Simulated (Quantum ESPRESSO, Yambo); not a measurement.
MgH2 (P4_2/mnm), treated twice.

```
Mg H
1.0
     4.51680    0.00000    0.00000
     0.00000    4.51680    0.00000
     0.00000    0.00000    3.02050
Mg H
2 4
Direct
  0.00000 0.00000 0.00000
  0.50000 0.50000 0.50000
  0.30600 0.30600 0.00000
  0.19400 0.80600 0.50000
  0.69400 0.69400 0.00000
  0.80600 0.19400 0.50000
```

The cell and positions come from the Crystallography Open Database and are kept as given unless a step says otherwise.

The first (Yambo, G0W0 on PBE, norm-conserving files, 4×4×4 mesh, 173 bands, screening to 176.9 eV, Godby-Needs plasmon pole) moved the gap on the mesh from 3.90 eV to 5.96 eV.

**Question.** What gap does the second give (Yambo, one-shot Hartree-Fock on PBE, norm-conserving files, 4×4×4 mesh, 173 bands, static)?

11.52 eV, that is +5.56 eV from the first. Without screening, exchange opens the gap far too much.

A denser mesh or path gives a starting gap of 3.76 eV: the GW mesh misses a band edge, so its gaps are not the fundamental one.

The 4×4×4 mesh is coarse for this cell, which bears on the long-range parts of exchange and screening.

Wall times in the study that this comes from, which may hold more runs than are used here (MgH2, 6 atoms, cutoff 76 Ry), on shared hosts:

| program | run | level | k-mesh | bands | screening cutoff | frequencies | hardware | wall time |
| --- | --- | --- | --- | --- | --- | --- | --- | --- |
| Quantum ESPRESSO's pw.x | SCF | PBE | 4×4×6 | – | – | – | 4 MPI ranks of Arm Neoverse V1 | 7.1 s |
| Quantum ESPRESSO's pw.x | states at fixed density | PBE | 4×4×4 | 407 | – | – | 4 MPI ranks of Arm Neoverse V1 | 3.3 min |

Each time is that of one step. Some steps read the files of earlier runs, which need not all be listed here.

[Paths, hosts, dates, memory and timing lines, banners, echoed tables and standing remarks are left out of the program output.]

[Logs are printed without paths, hosts, clocks, repeated set-up lines and the standing remarks that a program may print on its own settings, such as how far it seeks lower states.]

[Runs of the session that timed out or met a known fault of the program may be left out.]

[Hosts, paths, dates, database ids (printed as entryN), source tags and the programs' standing remarks are cut or masked in the printed files.]

[This study's Quantum ESPRESSO runs used version 7.5.]
